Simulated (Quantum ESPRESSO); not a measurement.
# Carriers in BP, part 3 of 5

Wanted: the gap, valleys, effective masses and constant-relaxation-time transport of BP.

Quantum ESPRESSO 7.5; DFT LDA, scalar-relativistic, plane waves, GBRV ultrasoft pseudopotentials.

So far, gap on the ground-state mesh (eV): step 2 (a first look on a coarse mesh) 1.30; step 3 (ground state) 1.19.

### 4. Bands over the whole zone

Transport needs the bands over the whole zone. They are solved at fixed density on 22×22×22 points, with empty bands.

Input file nscf.in:

```
 &control
  verbosity = 'high'
    calculation='nscf',
    prefix='x',
    outdir='./tmp',
    pseudo_dir='./pseudo',
 /
 &system
  nbnd = 12
    ibrav=0,
    nat=2,
    ntyp=2,
    ecutwfc=40.0,
    ecutrho=240.0,
    occupations='fixed',
 /
 &electrons
  diago_full_acc = .true.
  diago_thr_init = 1.0d-9
    conv_thr=1.0d-12,
    mixing_beta=0.7,
    electron_maxstep=100,
 /
ATOMIC_SPECIES
 B      10.8100  B.upf
 P      30.9738  P.upf
CELL_PARAMETERS angstrom
     0.000000000    2.269000000    2.269000000
     2.269000000    0.000000000    2.269000000
     2.269000000    2.269000000    0.000000000
ATOMIC_POSITIONS crystal
 B      0.000000000   0.000000000   0.000000000
 P      0.250000000   0.250000000   0.250000000
K_POINTS automatic
 22 22 22 0 0 0
```

The run is started by

```bash
> OMP_NUM_THREADS=1 mpirun -n 4 pw.x -nk 4 -in nscf.in > nscf.out
```

Output:

```text
[banner, memory and clock lines left out]
Program PWSCF v.7.5

     Atomic positions and unit cell read from directory:
     ./tmp/x.save/

     Message from routine setup:
     using ibrav=0 with symmetry is DISCOURAGED, use correct ibrav instead

     G-vector sticks info

     bravais-lattice index     =            0
     lattice parameter (alat)  =       6.0638  a.u.
     unit-cell volume          =     157.6631 (a.u.)^3
     number of atoms/cell      =            2
     number of atomic types    =            2
     number of electrons       =         8.00
     number of Kohn-Sham states=           12
     kinetic-energy cutoff     =      40.0000  Ry
     charge density cutoff     =     240.0000  Ry
     Exchange-correlation=  SLA  PZ   NOGX NOGC
                           (   1   1   0   0   0   0   0)

     celldm(1)=   6.063849  celldm(2)=   0.000000  celldm(3)=   0.000000
     celldm(4)=   0.000000  celldm(5)=   0.000000  celldm(6)=   0.000000

     crystal axes: (cart. coord. in units of alat)
               a(1) = (   0.000000   0.707107   0.707107 )
               a(2) = (   0.707107   0.000000   0.707107 )
               a(3) = (   0.707107   0.707107   0.000000 )

     reciprocal axes: (cart. coord. in units 2 pi/alat)
               b(1) = ( -0.707107  0.707107  0.707107 )
               b(2) = (  0.707107 -0.707107  0.707107 )
               b(3) = (  0.707107  0.707107 -0.707107 )

     PseudoPot. # 1 for B  read from file:
     ./pseudo/B.upf
     Pseudo is Ultrasoft + core correction, Zval =  3.0
     Using radial grid of  781 points,  4 beta functions with:
                l(1) =   0
                l(2) =   0
                l(3) =   1
                l(4) =   1
     Q(r) pseudized with  8 coefficients,  rinner =    1.100   1.100   1.100

     PseudoPot. # 2 for P  read from file:
     ./pseudo/P.upf
     Pseudo is Ultrasoft + core correction, Zval =  5.0
     Using radial grid of  903 points,  6 beta functions with:
                l(1) =   0
                l(2) =   0
                l(3) =   1
                l(4) =   1
                l(5) =   2
                l(6) =   2
     Q(r) pseudized with  8 coefficients,  rinner =    1.300   1.300   1.300
                                                       1.300   1.300

     atomic species   valence    mass     pseudopotential
     B                 3.00    10.81000     B ( 1.00)
     P                 5.00    30.97380     P ( 1.00)

     24 Sym. Ops. (no inversion) found

   Cartesian axes

     site n.     atom                  positions (alat units)
         1        B      tau(   1) = (   0.0000000   0.0000000   0.0000000  )
         2        P      tau(   2) = (   0.3535534   0.3535534   0.3535534  )

   Crystallographic axes

     site n.     atom                  positions (cryst. coord.)
         1        B      tau(   1) = (  0.0000000  0.0000000  0.0000000  )
         2        P      tau(   2) = (  0.2500000  0.2500000  0.2500000  )

     number of k points=   328
                       cart. coord. in units 2pi/alat
        k(    1) = (   0.0000000   0.0000000   0.0000000), wk =   0.0001878
        k(    2) = (   0.0321412   0.0321412  -0.0321412), wk =   0.0015026
        k(    3) = (   0.0642824   0.0642824  -0.0642824), wk =   0.0015026
        k(    4) = (   0.0964237   0.0964237  -0.0964237), wk =   0.0015026
        k(    5) = (   0.1285649   0.1285649  -0.1285649), wk =   0.0015026
        k(    6) = (   0.1607061   0.1607061  -0.1607061), wk =   0.0015026
        [...]

                       cryst. coord.
        k(    1) = (   0.0000000   0.0000000   0.0000000), wk =   0.0001878
        k(    2) = (   0.0000000   0.0000000   0.0454545), wk =   0.0015026
        k(    3) = (   0.0000000   0.0000000   0.0909091), wk =   0.0015026
        k(    4) = (   0.0000000   0.0000000   0.1363636), wk =   0.0015026
        k(    5) = (   0.0000000   0.0000000   0.1818182), wk =   0.0015026
        k(    6) = (  -0.0000000  -0.0000000   0.2272727), wk =   0.0015026
        [...]

     Dense  grid:     9841 G-vectors     FFT dimensions: (  30,  30,  30)

     Smooth grid:     5329 G-vectors     FFT dimensions: (  25,  25,  25)

     Dynamical RAM for                 wfc:       0.12 MB

     Dynamical RAM for     wfc (w. buffer):       0.12 MB

     Dynamical RAM for           str. fact:       0.30 MB

     Dynamical RAM for           local pot:       0.00 MB

     Dynamical RAM for          nlocal pot:       0.27 MB

     Dynamical RAM for                qrad:       2.49 MB

     Dynamical RAM for          rho,v,vnew:       1.07 MB

     Dynamical RAM for           G-vectors:       0.60 MB

     Dynamical RAM for          h,s,v(r/c):       0.03 MB

     Dynamical RAM for          <psi|beta>:       0.00 MB

     Dynamical RAM for                 psi:       0.25 MB

     Dynamical RAM for                hpsi:       0.25 MB

     Dynamical RAM for                spsi:       0.25 MB

     Dynamical RAM for      wfcinit/wfcrot:       0.25 MB

     Dynamical RAM for           addusdens:       7.13 MB

     The potential is recalculated from file :
     ./tmp/x.save/charge-density

     Starting wfcs are    8 randomized atomic wfcs +    4 random wfcs

     Band Structure Calculation
     Davidson diagonalization with overlap

     Computing kpt #:     1  of    82 on this pool

     Computing kpt #:     2  of    82 on this pool

     Computing kpt #:     3  of    82 on this pool

     Computing kpt #:     4  of    82 on this pool

     Computing kpt #:     5  of    82 on this pool

     Computing kpt #:     6  of    82 on this pool

     Computing kpt #:     7  of    82 on this pool

     Computing kpt #:     8  of    82 on this pool

     Computing kpt #:     9  of    82 on this pool

     Computing kpt #:    10  of    82 on this pool

     Computing kpt #:    11  of    82 on this pool

     Computing kpt #:    12  of    82 on this pool

     Computing kpt #:    13  of    82 on this pool

     Computing kpt #:    14  of    82 on this pool

     Computing kpt #:    15  of    82 on this pool

     Computing kpt #:    16  of    82 on this pool

[...]
Computing kpt #:    75  of    82 on this pool

     Computing kpt #:    76  of    82 on this pool

     Computing kpt #:    77  of    82 on this pool

     Computing kpt #:    78  of    82 on this pool

     Computing kpt #:    79  of    82 on this pool

     Computing kpt #:    80  of    82 on this pool

     Computing kpt #:    81  of    82 on this pool

     Computing kpt #:    82  of    82 on this pool

     ethr =  1.00E-09,  avg # of iterations = 63.0

     End of band structure calculation

          k = 0.0000 0.0000 0.0000 (   645 PWs)   bands (ev):

    -6.3866   9.0136   9.0136   9.0136  12.3873  12.3873  12.3873  16.3714
    20.2761  21.0604  21.0604  24.5422

          k = 0.0321 0.0321-0.0321 (   658 PWs)   bands (ev):

    -6.3493   8.6930   8.9451   8.9451  12.4812  12.4812  12.5232  16.4817
    20.4004  20.8698  20.8698  24.4332

          k = 0.0643 0.0643-0.0643 (   673 PWs)   bands (ev):

    -6.2378   7.9095   8.7649   8.7649  12.7302  12.7302  12.7686  16.7988
    20.4595  20.4595  20.7482  24.1861

          k = 0.0964 0.0964-0.0964 (   667 PWs)   bands (ev):

    -6.0528   6.9101   8.5238   8.5238  12.9396  13.0603  13.0603  17.2667
    20.0589  20.0589  21.2234  23.9926

     [... levels at further points cut ...]
          k =-0.7071 0.3214-0.0000 (   684 PWs)   bands (ev):

    -1.2860   1.0615   3.3522   3.5433  14.0690  15.1425  16.6455  16.7024
    21.6524  24.9899  25.1984  29.5189

     highest occupied, lowest unoccupied level (ev):     9.0136   10.1953

     XML data file, pseudopotentials, collected wavefunctions
```

Run time: 12 s. Hardware: 4 MPI ranks of Intel Xeon Platinum 8375C at 2.90GHz (Ice Lake), shared host; peak memory 0.08 GiB; 46 s of CPU time.

Numbers from this step:

```
gap on the band mesh : 1.182 eV
```

### 5. Bands along a path

The levels are followed along a path through the zone.

A path through the symmetry points, for the eye.

bands.in, as its differences from nscf.in of step 4:

```diff
@@ -2,3 +2,3 @@
   verbosity = 'high'
-    calculation='nscf',
+    calculation='bands',
     prefix='x',
@@ -33,3 +33,12 @@
  P      0.250000000   0.250000000   0.250000000
-K_POINTS automatic
- 22 22 22 0 0 0
+K_POINTS crystal
+ 50
+   0.000000000  0.000000000  0.000000000 1
+  -0.062500000 -0.062500000  0.000000000 1
+  -0.125000000 -0.125000000  0.000000000 1
+  -0.187500000 -0.187500000  0.000000000 1
+  -0.250000000 -0.250000000  0.000000000 1
+  -0.312500000 -0.312500000  0.000000000 1
+  -0.375000000 -0.375000000  0.000000000 1
+  -0.437500000 -0.437500000  0.000000000 1
+      [... 42 more points cut here ...]
```

The run is started by

```bash
> OMP_NUM_THREADS=1 mpirun -n 4 pw.x -nk 4 -in bands.in > bands.out
```

Output:

```text
[banner, memory and clock lines left out]
Program PWSCF v.7.5

     Atomic positions and unit cell read from directory:
     ./tmp/x.save/

     Message from routine setup:
     using ibrav=0 with symmetry is DISCOURAGED, use correct ibrav instead

     G-vector sticks info

     bravais-lattice index     =            0
     lattice parameter (alat)  =       6.0638  a.u.
     unit-cell volume          =     157.6631 (a.u.)^3
     number of atoms/cell      =            2
     number of atomic types    =            2
     number of electrons       =         8.00
     number of Kohn-Sham states=           12
     kinetic-energy cutoff     =      40.0000  Ry
     charge density cutoff     =     240.0000  Ry
     Exchange-correlation=  SLA  PZ   NOGX NOGC
                           (   1   1   0   0   0   0   0)

     celldm(1)=   6.063849  celldm(2)=   0.000000  celldm(3)=   0.000000
     celldm(4)=   0.000000  celldm(5)=   0.000000  celldm(6)=   0.000000

     crystal axes: (cart. coord. in units of alat)
               a(1) = (   0.000000   0.707107   0.707107 )
               a(2) = (   0.707107   0.000000   0.707107 )
               a(3) = (   0.707107   0.707107   0.000000 )

     reciprocal axes: (cart. coord. in units 2 pi/alat)
               b(1) = ( -0.707107  0.707107  0.707107 )
               b(2) = (  0.707107 -0.707107  0.707107 )
               b(3) = (  0.707107  0.707107 -0.707107 )

     PseudoPot. # 1 for B  read from file:
     ./pseudo/B.upf
     Pseudo is Ultrasoft + core correction, Zval =  3.0
     Using radial grid of  781 points,  4 beta functions with:
                l(1) =   0
                l(2) =   0
                l(3) =   1
                l(4) =   1
     Q(r) pseudized with  8 coefficients,  rinner =    1.100   1.100   1.100

     PseudoPot. # 2 for P  read from file:
     ./pseudo/P.upf
     Pseudo is Ultrasoft + core correction, Zval =  5.0
     Using radial grid of  903 points,  6 beta functions with:
                l(1) =   0
                l(2) =   0
                l(3) =   1
                l(4) =   1
                l(5) =   2
                l(6) =   2
     Q(r) pseudized with  8 coefficients,  rinner =    1.300   1.300   1.300
                                                       1.300   1.300

     atomic species   valence    mass     pseudopotential
     B                 3.00    10.81000     B ( 1.00)
     P                 5.00    30.97380     P ( 1.00)

     24 Sym. Ops. (no inversion) found

   Cartesian axes

     site n.     atom                  positions (alat units)
         1        B      tau(   1) = (   0.0000000   0.0000000   0.0000000  )
         2        P      tau(   2) = (   0.3535534   0.3535534   0.3535534  )

   Crystallographic axes

     site n.     atom                  positions (cryst. coord.)
         1        B      tau(   1) = (  0.0000000  0.0000000  0.0000000  )
         2        P      tau(   2) = (  0.2500000  0.2500000  0.2500000  )

     number of k points=    50
                       cart. coord. in units 2pi/alat
        k(    1) = (   0.0000000   0.0000000   0.0000000), wk =   0.0400000
        k(    2) = (   0.0000000   0.0000000  -0.0883883), wk =   0.0400000
        k(    3) = (   0.0000000   0.0000000  -0.1767767), wk =   0.0400000
        k(    4) = (   0.0000000   0.0000000  -0.2651650), wk =   0.0400000
        k(    5) = (   0.0000000   0.0000000  -0.3535534), wk =   0.0400000
        k(    6) = (  -0.0000000  -0.0000000  -0.4419417), wk =   0.0400000
        [...]

                       cryst. coord.
        k(    1) = (   0.0000000   0.0000000   0.0000000), wk =   0.0400000
        k(    2) = (  -0.0625000  -0.0625000   0.0000000), wk =   0.0400000
        k(    3) = (  -0.1250000  -0.1250000   0.0000000), wk =   0.0400000
        k(    4) = (  -0.1875000  -0.1875000   0.0000000), wk =   0.0400000
        k(    5) = (  -0.2500000  -0.2500000   0.0000000), wk =   0.0400000
        k(    6) = (  -0.3125000  -0.3125000  -0.0000000), wk =   0.0400000
        [...]

     Dense  grid:     9841 G-vectors     FFT dimensions: (  30,  30,  30)

     Smooth grid:     5329 G-vectors     FFT dimensions: (  25,  25,  25)

     Dynamical RAM for                 wfc:       0.12 MB

     Dynamical RAM for     wfc (w. buffer):       0.12 MB

     Dynamical RAM for           str. fact:       0.30 MB

     Dynamical RAM for           local pot:       0.00 MB

     Dynamical RAM for          nlocal pot:       0.27 MB

     Dynamical RAM for                qrad:       2.49 MB

     Dynamical RAM for          rho,v,vnew:       1.07 MB

     Dynamical RAM for           G-vectors:       0.60 MB

     Dynamical RAM for          h,s,v(r/c):       0.03 MB

     Dynamical RAM for          <psi|beta>:       0.00 MB

     Dynamical RAM for                 psi:       0.25 MB

     Dynamical RAM for                hpsi:       0.25 MB

     Dynamical RAM for                spsi:       0.25 MB

     Dynamical RAM for      wfcinit/wfcrot:       0.25 MB

     Dynamical RAM for           addusdens:       7.13 MB

     The potential is recalculated from file :
     ./tmp/x.save/charge-density

     Starting wfcs are    8 randomized atomic wfcs +    4 random wfcs

     Band Structure Calculation
     Davidson diagonalization with overlap

     Computing kpt #:     1  of    13 on this pool

     Computing kpt #:     2  of    13 on this pool

     Computing kpt #:     3  of    13 on this pool

     Computing kpt #:     4  of    13 on this pool

     Computing kpt #:     5  of    13 on this pool

     Computing kpt #:     6  of    13 on this pool

     Computing kpt #:     7  of    13 on this pool

     Computing kpt #:     8  of    13 on this pool

     Computing kpt #:     9  of    13 on this pool

     Computing kpt #:    10  of    13 on this pool

     Computing kpt #:    11  of    13 on this pool

     Computing kpt #:    12  of    13 on this pool

     Computing kpt #:    13  of    13 on this pool

     ethr =  1.00E-09,  avg # of iterations = 60.4

     End of band structure calculation

          k = 0.0000 0.0000 0.0000 (   645 PWs)   bands (ev):

    -6.3866   9.0136   9.0136   9.0136  12.3873  12.3873  12.3873  16.3714
    20.2761  21.0604  21.0604  24.5422

          k = 0.0000 0.0000-0.0884 (   665 PWs)   bands (ev):

    -6.2927   8.6272   8.6272   8.6955  12.1939  12.8754  12.8754  16.5980
    20.1942  20.5917  21.1600  24.7259

          k = 0.0000 0.0000-0.1768 (   665 PWs)   bands (ev):

    -6.0120   7.8399   7.8399   7.8565  11.7466  13.9633  13.9633  16.5716
    19.3299  21.4517  21.4574  25.2750

          k = 0.0000 0.0000-0.2652 (   677 PWs)   bands (ev):

    -5.5480   6.7004   7.0172   7.0172  11.2356  15.2734  15.2734  15.3562
    19.9193  21.9458  22.6964  26.1744

     [... levels at further points cut ...]
          k = 0.0000 0.0000-0.7071 (   692 PWs)   bands (ev):

    -1.5607   0.5264   4.9057   4.9057  10.3156  10.5556  20.9624  20.9624
    23.9961  25.4719  26.7716  26.7716

     XML data file, pseudopotentials, collected wavefunctions
```

Wall time 2.7 s (4 MPI ranks); peak memory 0.08 GiB; 10 s of CPU time.

Electronic bands along the path, in eV, zero at the Fermi or highest occupied level of the dense run; v1 is the highest filled band, c1 the lowest empty one:

| point | v3 | v2 | v1 | c1 | c2 | c3 |
| --- | --- | --- | --- | --- | --- | --- |
| Γ | 0.00 | 0.00 | 0.00 | 3.37 | 3.37 | 3.37 |
| halfway | -3.64 | -2.73 | -2.73 | 1.76 | 4.86 | 7.65 |
| X | -8.49 | -4.11 | -4.11 | 1.30 | 1.54 | 11.95 |
| halfway | -8.37 | -5.06 | -3.95 | 1.57 | 2.92 | 11.22 |
| U | -8.06 | -6.25 | -3.50 | 2.08 | 5.91 | 9.63 |
| jump to K | -8.06 | -6.25 | -3.50 | 2.08 | 5.91 | 9.63 |
| halfway | -4.87 | -3.87 | -1.08 | 4.51 | 5.04 | 6.08 |
| Γ | 0.00 | 0.00 | 0.00 | 3.37 | 3.37 | 3.37 |
| halfway | -4.82 | -1.11 | -1.11 | 3.97 | 4.72 | 4.72 |
| L | -9.01 | -1.75 | -1.75 | 3.77 | 4.67 | 4.67 |
| halfway | -8.41 | -4.51 | -3.12 | 4.11 | 5.16 | 8.23 |
| W | -7.94 | -5.69 | -5.49 | 5.24 | 6.65 | 7.16 |
| halfway | -8.26 | -4.93 | -4.87 | 2.85 | 3.26 | 10.13 |
| X | -8.49 | -4.11 | -4.11 | 1.30 | 1.54 | 11.95 |

The electronic bands as a text plot (rows in eV, shown from -8.0 to 3.4 only):

```
    3.1 |++            +    ++        ++                     +
    2.7 |  ++     +        +                                 ++
    2.2 |    +            +                                   ++
    1.7 |     ++   +++++++                                     ++
    1.2 |       +++++++                                         +
    0.8 |
    0.3 |
   -0.2 |**                        ******
   -0.7 |                        **  *  ****
   -1.1 |  **                   *           *
   -1.6 |                     **   **        *****
   -2.1 |    *                     **    **       ***
   -2.5 |    ***            **   **                 **
   -3.0 |                  *                          *
   -3.5 |     ****       **      **        *         *
   -4.0 |         *******       *                      *        *
   -4.4 |             *                               * *     **
   -4.9 |       **     *      ***           *            *   *
   -5.4 |               *                              *  ***
   -5.9 |                *  ****                        ****
   -6.3 |         *       **                 **
   -6.8 |                   **
   -7.3 |
   -7.8 |          **      *                   *        ****
         Γ           X  U|K            Γ         L        W     X
```

On this path the gap is indirect, 1.20 eV, with the valence top at Γ and the conduction bottom between Γ and X. The least direct gap is 3.37 eV.

(Continued in part 4 of 5.)

[Launcher and loader lines and one remark on files are left out of these logs.]

[Logs are printed without paths, hosts, clocks, repeated set-up lines and the standing remarks that a program may print on its own settings, such as how far it seeks lower states.]

[Hosts, paths, dates, database ids (printed as entryN), source tags and the programs' standing remarks are cut or masked in the printed files.]
